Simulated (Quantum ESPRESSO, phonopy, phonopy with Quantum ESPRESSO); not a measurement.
# Grüneisen parameters and expansion of LiH (Fm-3m), part 2 of 2

Wanted: mode Grüneisen parameters of LiH and a free-energy fit over volumes.

Experimental results on record:
- heat capacity C_P per formula unit 28.1 J/mol/K and bulk modulus 33.7 GPa near room temperature (given in “High-Throughput Prediction of Finite-Temperature Properties using the Quasi-Harmonic Approximation”, 2016, arXiv:1603.06924)

Quantum ESPRESSO 7.5; DFT PBE+D3(BJ), scalar-relativistic, plane waves, GBRV ultrasoft pseudopotentials.

So far. Step 15 (Self-consistent run, V/V0 0.98): The run ends at a pressure of 0.85 GPa. Step 17 (Born charges and dielectric tensor): The Born charges sum to zero within 0.0046 e; the rest is removed before use. Acoustic frequencies in this log differ from zero by the error of the sum rule, which ph.x does not impose.

The database entry behind the starting cell differs from later determinations by our own check (the deuteride, about 0.2 % short), so it need not match the best structure at ambient conditions.

### Step 19. Phonons, V/V0 0.98

This step: DFT PBE+D3(BJ), scalar-relativistic, plane waves, GBRV ultrasoft pseudopotentials (phonopy with Quantum ESPRESSO 4.10.0 / 7.5).

The job ended after 15 min (8 threads of Arm Neoverse V1, shared host; 1.9 h of CPU time).

Phonopy, LO-TO term from ph.x's tensors. Phonon branches along the path, in cm⁻¹:

```csv
point,branch 1,branch 2,branch 3,branch 4,branch 5,branch 6
Γ,0,0,0,702,702,1162
halfway,268,268,395,826,826,1145
X,350,350,482,923,923,1123
halfway,351,376,475,922,958,1110
U,349,433,451,918,1028,1069
jump to K,349,433,451,918,1028,1069
halfway,260,298,427,855,863,1151
Γ,0,0,0,702,702,1162
halfway,232,232,390,828,828,1169
L,317,317,572,885,885,1154
halfway,339,374,515,907,961,1114
W,393,426,426,973,1030,1030
halfway,372,377,467,950,959,1097
X,350,350,482,923,923,1123
```

No mode is imaginary beyond numerical noise along the path. The highest zone-centre mode (no LO–TO term) moved by +3.0 % for a volume change of -2.0 %.

The time given is that of the 2 pw.x runs on displaced cells behind this step, not all of which are shown.

### Step 20. Self-consistent run, V/V0 1.04

This step: DFT PBE+D3(BJ), scalar-relativistic, plane waves, GBRV ultrasoft pseudopotentials (Quantum ESPRESSO 7.5).

System of this step: LiH. Symmetry: Fm-3m, No. 225, cubic system. Conventional cell: a = 3.929 Å, b = 3.929 Å, c = 3.929 Å, α = 90.00°, β = 90.00°, γ = 90.00°. Li has 6 H at 1.96 Å nearest. H has 6 Li at 1.96 Å nearest. Farther neighbours are not listed.

The input, scf.in:

```
 &control
    calculation='scf',
    prefix='x',
    outdir='./tmp',
    pseudo_dir='./pseudo',
    tprnfor=.true.,
    tstress=.true.,
 /
 &system
    ibrav=0,
    nat=2,
    ntyp=2,
    ecutwfc=45.0,
    ecutrho=270.0,
    occupations='fixed',
    nbnd=4,
    vdw_corr='grimme-d3',
    dftd3_version=4,
    dftd3_threebody=.false.,
 /
 &electrons
    conv_thr=1.0d-12,
    mixing_beta=0.7,
    electron_maxstep=100,
 /
ATOMIC_SPECIES
 Li      6.9400  Li.upf
 H       1.0080  H.upf
CELL_PARAMETERS angstrom
     0.000000000    1.964601903    1.964601903
     1.964601903    0.000000000    1.964601903
     1.964601903    1.964601903    0.000000000
ATOMIC_POSITIONS crystal
 Li     0.000000000   0.000000000   0.000000000
 H      0.500000000   0.500000000   0.500000000
K_POINTS automatic
 12 12 12 0 0 0
```

Started as:

```
> OMP_NUM_THREADS=1 mpirun -n 8 pw.x -nk 8 -in scf.in > scf.out
```

Wall time 1.2 s (8 MPI ranks); 9.3 s of CPU time.

The run ends at a pressure of -1.51 GPa.

### Step 21. Ph1.040 field d3hess

The input, d3hess.in:

```
 &input
    prefix='x',
    outdir='./tmp',
    step=0.001,
 /
```

Started as:

```
> d3hess.x -in d3hess.in > d3hess.out
```

The job ended after 2.7 s (1 thread).

### Step 22. Zone-centre response

The input, ph.in:

```
phonons
 &inputph
    prefix='x',
    outdir='./tmp',
    fildyn='x.dyn',
    tr2_ph=1.0d-18,
    epsil=.true.,
 /
0.000000000 0.000000000 0.000000000
```

scf.in is that of step 20.

Started as:

```
> OMP_NUM_THREADS=1 mpirun -n 8 ph.x -nk 8 -in ph.in > ph.out
```

Run time: 7.9 s. Hardware: 8 MPI ranks.

ε∞:

```
4.50 0.00 0.00
0.00 4.50 0.00
0.00 0.00 4.50
```

The Born charges sum to zero within 0.0044 e; the rest is removed before use. Acoustic frequencies in this log differ from zero by the error of the sum rule, which ph.x does not impose.

### Step 23. A displaced supercell

System of this step: LiH. The cell holds 128 atoms: 64 Li and 64 H. Its edges and angles: a = 11.113 Å, b = 11.113 Å, c = 11.113 Å, α = 60.0°, β = 60.0°, γ = 60.0°. It derives from LiH, repeated 4×4×4.

The input, disp-00001.in:

```
 &control
    calculation='scf',
    prefix='x',
    outdir='./tmp',
    pseudo_dir='./pseudo',
    tprnfor=.true.,
    disk_io='none',
 /
 &system
    ibrav=0,
    nat=128,
    ntyp=2,
    ecutwfc=45.0,
    ecutrho=270.0,
    occupations='fixed',
    nbnd=130,
    vdw_corr='grimme-d3',
    dftd3_version=4,
    dftd3_threebody=.false.,
 /
 &electrons
    conv_thr=1.0d-11,
    mixing_beta=0.7,
    electron_maxstep=100,
 /
ATOMIC_SPECIES
 Li      6.9400  Li.upf
 H       1.0080  H.upf
CELL_PARAMETERS angstrom
     0.000000000    7.858407611    7.858407611
     7.858407611    0.000000000    7.858407611
     7.858407611    7.858407611    0.000000000
ATOMIC_POSITIONS crystal
 Li     0.001799618   0.000000000   0.000000000
 Li     0.250000000   0.000000000   0.000000000
 Li     0.500000000   0.000000000   0.000000000
 Li     0.750000000   0.000000000   0.000000000
 Li     0.000000000   0.250000000   0.000000000
 Li     0.250000000   0.250000000   0.000000000
 Li     0.500000000   0.250000000   0.000000000
 Li     0.750000000   0.250000000   0.000000000
 Li     0.000000000   0.500000000   0.000000000
 Li     0.250000000   0.500000000   0.000000000
 Li     0.500000000   0.500000000   0.000000000
 Li     0.750000000   0.500000000   0.000000000
 Li     0.000000000   0.750000000   0.000000000
 Li     0.250000000   0.750000000   0.000000000
 Li     0.500000000   0.750000000   0.000000000
 Li     0.750000000   0.750000000   0.000000000
 Li     0.000000000   0.000000000   0.250000000
 Li     0.250000000   0.000000000   0.250000000
 Li     0.500000000   0.000000000   0.250000000
 Li     0.750000000   0.000000000   0.250000000
 Li     0.000000000   0.250000000   0.250000000
 Li     0.250000000   0.250000000   0.250000000
 Li     0.500000000   0.250000000   0.250000000
 Li     0.750000000   0.250000000   0.250000000
 Li     0.000000000   0.500000000   0.250000000
 Li     0.250000000   0.500000000   0.250000000
 Li     0.500000000   0.500000000   0.250000000
 Li     0.750000000   0.500000000   0.250000000
 Li     0.000000000   0.750000000   0.250000000
 Li     0.250000000   0.750000000   0.250000000
[... 92 atom lines left out ...]
 H      0.625000000   0.625000000   0.875000000
 H      0.875000000   0.625000000   0.875000000
 H      0.125000000   0.875000000   0.875000000
 H      0.375000000   0.875000000   0.875000000
 H      0.625000000   0.875000000   0.875000000
 H      0.875000000   0.875000000   0.875000000
K_POINTS automatic
 2 2 2 0 0 0
```

Started as:

```
> OMP_NUM_THREADS=1 mpirun -n 4 pw.x -nk 4 -in disp-00001.in > disp-00001.out
```

It took 14 min on 4 MPI ranks; 54 min of CPU time.

### Step 24. Phonons, V/V0 1.04

This step: DFT PBE+D3(BJ), scalar-relativistic, plane waves, GBRV ultrasoft pseudopotentials (phonopy with Quantum ESPRESSO 4.10.0 / 7.5).

It took 16 min on 8 threads.

No mode is imaginary beyond numerical noise along the path. The highest zone-centre mode (no LO–TO term) moved by -5.8 % for a volume change of +4.0 %.

The time given is that of the 2 pw.x runs on displaced cells behind this step, not all of which are shown.

### Step 25. Ground state at this cell, V/V0 1.06

This step: DFT PBE+D3(BJ), scalar-relativistic, plane waves, GBRV ultrasoft pseudopotentials (Quantum ESPRESSO 7.5).

System of this step: LiH. It takes space group Fm-3m (No. 225, cubic). Conventional cell: a = 3.954 Å, b = 3.954 Å, c = 3.954 Å, α = 90.00°, β = 90.00°, γ = 90.00°. Li has 6 H at 1.98 Å nearest. Nearest to H lie 6 Li at 1.98 Å. Farther neighbours are not listed.

scf.in: that of step 22 with these lines changed.

```diff
@@ -29,5 +29,5 @@
 CELL_PARAMETERS angstrom
-     0.000000000    1.964601903    1.964601903
-     1.964601903    0.000000000    1.964601903
-     1.964601903    1.964601903    0.000000000
+     0.000000000    1.977115628    1.977115628
+     1.977115628    0.000000000    1.977115628
+     1.977115628    1.977115628    0.000000000
 ATOMIC_POSITIONS crystal
```

Started as:

```
> OMP_NUM_THREADS=1 mpirun -n 8 pw.x -nk 8 -in scf.in > scf.out
```

Wall time 1.3 s (8 MPI ranks); 9.6 s of CPU time.

The run ends at a pressure of -2.17 GPa.

### Step 26. Ph1.060 field d3hess

d3hess.in is that of step 21.

Started as:

```
> d3hess.x -in d3hess.in > d3hess.out
```

It took 2.5 s on 1 thread.

### Step 27. Zone-centre response

ph.in is that of step 22.

scf.in is that of step 25.

Started as:

```
> OMP_NUM_THREADS=1 mpirun -n 8 ph.x -nk 8 -in ph.in > ph.out
```

The job ended after 8 s (8 MPI ranks; 63 s of CPU time).

The Born charges sum to zero within 0.0043 e; the rest is removed before use. Acoustic frequencies in this log differ from zero by the error of the sum rule, which ph.x does not impose.

### Step 28. Forces on a displaced cell

System of this step: LiH. The cell holds 128 atoms: 64 Li and 64 H. Its edges and angles: a = 11.184 Å, b = 11.184 Å, c = 11.184 Å, α = 60.0°, β = 60.0°, γ = 60.0°. It derives from LiH, repeated 4×4×4.

disp-00001.in: that of step 23 with these lines changed.

```diff
@@ -29,7 +29,7 @@
 CELL_PARAMETERS angstrom
-     0.000000000    7.858407611    7.858407611
-     7.858407611    0.000000000    7.858407611
-     7.858407611    7.858407611    0.000000000
+     0.000000000    7.908462512    7.908462512
+     7.908462512    0.000000000    7.908462512
+     7.908462512    7.908462512    0.000000000
 ATOMIC_POSITIONS crystal
- Li     0.001799618   0.000000000   0.000000000
+ Li     0.001788228   0.000000000   0.000000000
  Li     0.250000000   0.000000000   0.000000000
```

Started as:

```
> OMP_NUM_THREADS=1 mpirun -n 4 pw.x -nk 4 -in disp-00001.in > disp-00001.out
```

It took 17 min on 4 MPI ranks; 67 min of CPU time.

### Step 29. Phonons, V/V0 1.06

This step: DFT PBE+D3(BJ), scalar-relativistic, plane waves, GBRV ultrasoft pseudopotentials (phonopy with Quantum ESPRESSO 4.10.0 / 7.5).

The job ended after 17 min (8 threads).

Phonopy, LO-TO term from ph.x's tensors. The phonon branches at the labelled points (cm⁻¹):

```csv
point,branch 1,branch 2,branch 3,branch 4,branch 5,branch 6
Γ,0,0,0,623,623,1105
halfway,254,254,352,751,751,1088
X,326,326,438,853,853,1062
halfway,325,350,431,852,889,1048
U,320,402,411,845,962,1006
jump to K,320,402,411,845,962,1005
halfway,230,282,396,776,788,1092
Γ,0,0,0,623,623,1105
halfway,211,211,367,748,748,1109
L,286,286,538,808,808,1094
halfway,308,341,479,833,893,1052
W,363,391,391,904,965,965
halfway,344,348,425,880,890,1034
X,326,326,438,853,853,1062
```

No mode is imaginary beyond numerical noise along the path. The highest zone-centre mode (no LO–TO term) moved by -8.6 % for a volume change of +6.0 %.

The time given is that of the 2 pw.x runs on displaced cells behind this step, not all of which are shown.

### Step 30. Ground state at this cell, V/V0 1.085

This step: DFT PBE+D3(BJ), scalar-relativistic, plane waves, GBRV ultrasoft pseudopotentials (Quantum ESPRESSO 7.5).

System of this step: LiH. It takes space group Fm-3m (No. 225, cubic). Conventional cell: a = 3.985 Å, b = 3.985 Å, c = 3.985 Å, α = 90.00°, β = 90.00°, γ = 90.00°. Nearest to Li lie 6 H at 1.99 Å. Nearest to H lie 6 Li at 1.99 Å. Farther neighbours are not listed.

scf.in: that of step 27 with these lines changed.

```diff
@@ -29,5 +29,5 @@
 CELL_PARAMETERS angstrom
-     0.000000000    1.977115628    1.977115628
-     1.977115628    0.000000000    1.977115628
-     1.977115628    1.977115628    0.000000000
+     0.000000000    1.992538370    1.992538370
+     1.992538370    0.000000000    1.992538370
+     1.992538370    1.992538370    0.000000000
 ATOMIC_POSITIONS crystal
```

Started as:

```
> OMP_NUM_THREADS=1 mpirun -n 8 pw.x -nk 8 -in scf.in > scf.out
```

Elapsed: 1.3 s, on 8 MPI ranks.

The run ends at a pressure of -2.92 GPa.

### Step 31. Ph1.085 field d3hess

d3hess.in is that of step 26.

Started as:

```
> d3hess.x -in d3hess.in > d3hess.out
```

The job ended after 2.5 s (1 thread).

### Step 32. Born charges and dielectric tensor

ph.in is that of step 27.

scf.in is that of step 30.

Started as:

```
> OMP_NUM_THREADS=1 mpirun -n 8 ph.x -nk 8 -in ph.in > ph.out
```

The job ended after 7.8 s (8 MPI ranks; 62 s of CPU time).

The Born charges sum to zero within 0.0042 e; the rest is removed before use. Acoustic frequencies in this log differ from zero by the error of the sum rule, which ph.x does not impose.

### Step 33. A displaced supercell

System of this step: LiH. The cell holds 128 atoms: 64 Li and 64 H. Its edges and angles: a = 11.271 Å, b = 11.271 Å, c = 11.271 Å, α = 60.0°, β = 60.0°, γ = 60.0°. It derives from LiH, repeated 4×4×4.

disp-00001.in: that of step 28 with these lines changed.

```diff
@@ -29,7 +29,7 @@
 CELL_PARAMETERS angstrom
-     0.000000000    7.908462512    7.908462512
-     7.908462512    0.000000000    7.908462512
-     7.908462512    7.908462512    0.000000000
+     0.000000000    7.970153480    7.970153480
+     7.970153480    0.000000000    7.970153480
+     7.970153480    7.970153480    0.000000000
 ATOMIC_POSITIONS crystal
- Li     0.001788228   0.000000000   0.000000000
+ Li     0.001774387   0.000000000   0.000000000
  Li     0.250000000   0.000000000   0.000000000
```

Started as:

```
> OMP_NUM_THREADS=1 mpirun -n 4 pw.x -nk 4 -in disp-00001.in > disp-00001.out
```

Elapsed: 15 min, on 4 MPI ranks.

### Step 34. Phonons, V/V0 1.085

This step: DFT PBE+D3(BJ), scalar-relativistic, plane waves, GBRV ultrasoft pseudopotentials (phonopy with Quantum ESPRESSO 4.10.0 / 7.5).

The job ended after 15 min (8 threads).

No mode is imaginary beyond numerical noise along the path. The highest zone-centre mode (no LO–TO term) moved by -12.1 % for a volume change of +8.5 %.

The time given is that of the 2 pw.x runs on displaced cells behind this step, not all of which are shown.

### Step 35. How the modes move with volume

This step: DFT PBE+D3(BJ), scalar-relativistic, plane waves, GBRV ultrasoft pseudopotentials (phonopy 4.10.0).

Numbers from this step:

| Item | Value |
| --- | --- |
| share of modes with a negative Grüneisen parameter | 0 |

Mean Grüneisen, by row:

```csv
T (K),heat-capacity-weighted mean,root mean square
50,1.005,1.056
100,1.06,1.084
200,1.059,1.075
300,1.047,1.063
500,1.026,1.044
800,1.014,1.032
```

Table of mean mode Grueneisen parameter by wavenumber:

```csv
wavenumber (cm⁻¹),mean mode Grueneisen parameter
19,-
58,0.781
96,0.905
135,0.971
173,0.951
212,1.03
250,1.07
289,1.1
327,1.1
366,1.04
404,1.04
442,1.07
481,1.01
520,0.869
558,0.81
596,-
635,-
673,1.47
712,1.42
750,1.35
789,1.27
827,1.2
866,1.11
904,1.03
943,0.951
981,0.885
1020,0.833
1058,0.775
1097,0.72
1135,0.675
```

Volume series, by row:

```csv
V/V0,V (Å³/atom),pressure (GPa),E - E0 (meV/atom),gap (eV),zero-point energy (meV/atom),lowest on the path (cm⁻¹),highest at Gamma without the LO-TO term (cm⁻¹)
0.98,7.145,0.849,0.382,2.884,125.2,0.1,702.4
1,7.291,-0.007,0,2.903,122.8,0.1,682
1.02,7.437,-0.791,0.365,2.921,120.5,0.1,661.9
1.04,7.583,-1.51,1.412,2.938,118.3,0.1,642.4
1.06,7.729,-2.171,3.088,2.953,116.1,0.1,623.2
1.085,7.911,-2.92,5.987,2.972,113.4,0.1,599.7
```

The optical frequency at Gamma without the LO-TO term, mode 4 by V/V0:

```csv
V/V0,"optical frequency at Gamma without the LO-TO term, mode 4 (cm⁻¹)"
0.9800,702
1.0000,682
1.0200,662
1.0400,642
1.0600,623
1.0850,600
```

Grüneisen at points, by row:

```csv
point,branch,frequency (cm⁻¹),mode Grüneisen parameter
Γ,4,682,1.48
Γ,6,1147,0.64
X,1,344.3,0.9
X,3,471.2,1.19
X,4,904.5,1
X,6,1107,0.72
U,1,341.7,1.09
U,2,425.4,0.93
U,3,441.1,1.14
U,4,898.8,1.04
U,5,1011,0.85
U,6,1052,0.78
K,1,341.7,1.09
K,2,425.4,0.93
K,3,441.1,1.14
K,4,898.8,1.04
K,5,1011,0.85
K,6,1052,0.78
L,1,308.8,1.27
L,3,562.9,0.78
L,4,864.5,1.15
L,6,1138,0.68
W,1,385.2,1.03
W,2,417.4,1.07
W,4,955.1,0.93
W,5,1013,0.84
```

### Step 36. Free-energy fit

Energy (each curve on its own zero) against volume; values in meV/atom:

```csv
volume (Å³/atom),static,F at 0 K,F at 300 K,F at 600 K
7.145,0.38,6.24,7.16,9.93
7.291,0,3.46,4.04,5.73
7.437,0.36,1.49,1.71,2.32
7.583,1.41,0.29,0.14,-0.34
7.729,3.09,-0.24,-0.77,-2.37
7.911,5.99,-0.01,-1.04,-4.03
```

### Step 37. All levels side by side

### Step 38. Outcome

| Item | Value |
| --- | --- |
| mean mode Grüneisen parameter at 300 K | 1.05 |

What this shows: From the first temperature shown only one computed volume lies above the fitted minimum, so the fit rests on its edge. The table stops at 225 K because beyond it the fitted volume comes within 1 % of the largest computed cell, where the fit loses its support. The heat-capacity-weighted Grüneisen parameter goes from 1.00 at 50 K to 1.01 at 800 K. Weighting γ by the density of states and each mode's heat capacity at 300 K, modes below 390 cm⁻¹ give about 55 % of the sum of γC that drives the expansion, those up to 780 cm⁻¹ 25 % and the rest 20 %. Among the labelled points γ is largest for branch 4 at Γ (682 cm⁻¹, 1.5) and smallest for branch 6 at Γ (1147 cm⁻¹, 0.64).

[Logs are printed without paths, hosts, clocks, repeated set-up lines and the standing remarks that a program may print on its own settings, such as how far it seeks lower states.]

[Hosts, paths, dates, database ids (printed as entryN), source tags and the programs' standing remarks are cut or masked in the printed files.]

[A step with changed settings may run another functional than the one named; its input shows which.]

[Pressures of single members of a volume series are the stress at the run's cutoff; with an incomplete basis they can lie off −dE/dV of the same runs, and they are not shown converged.]
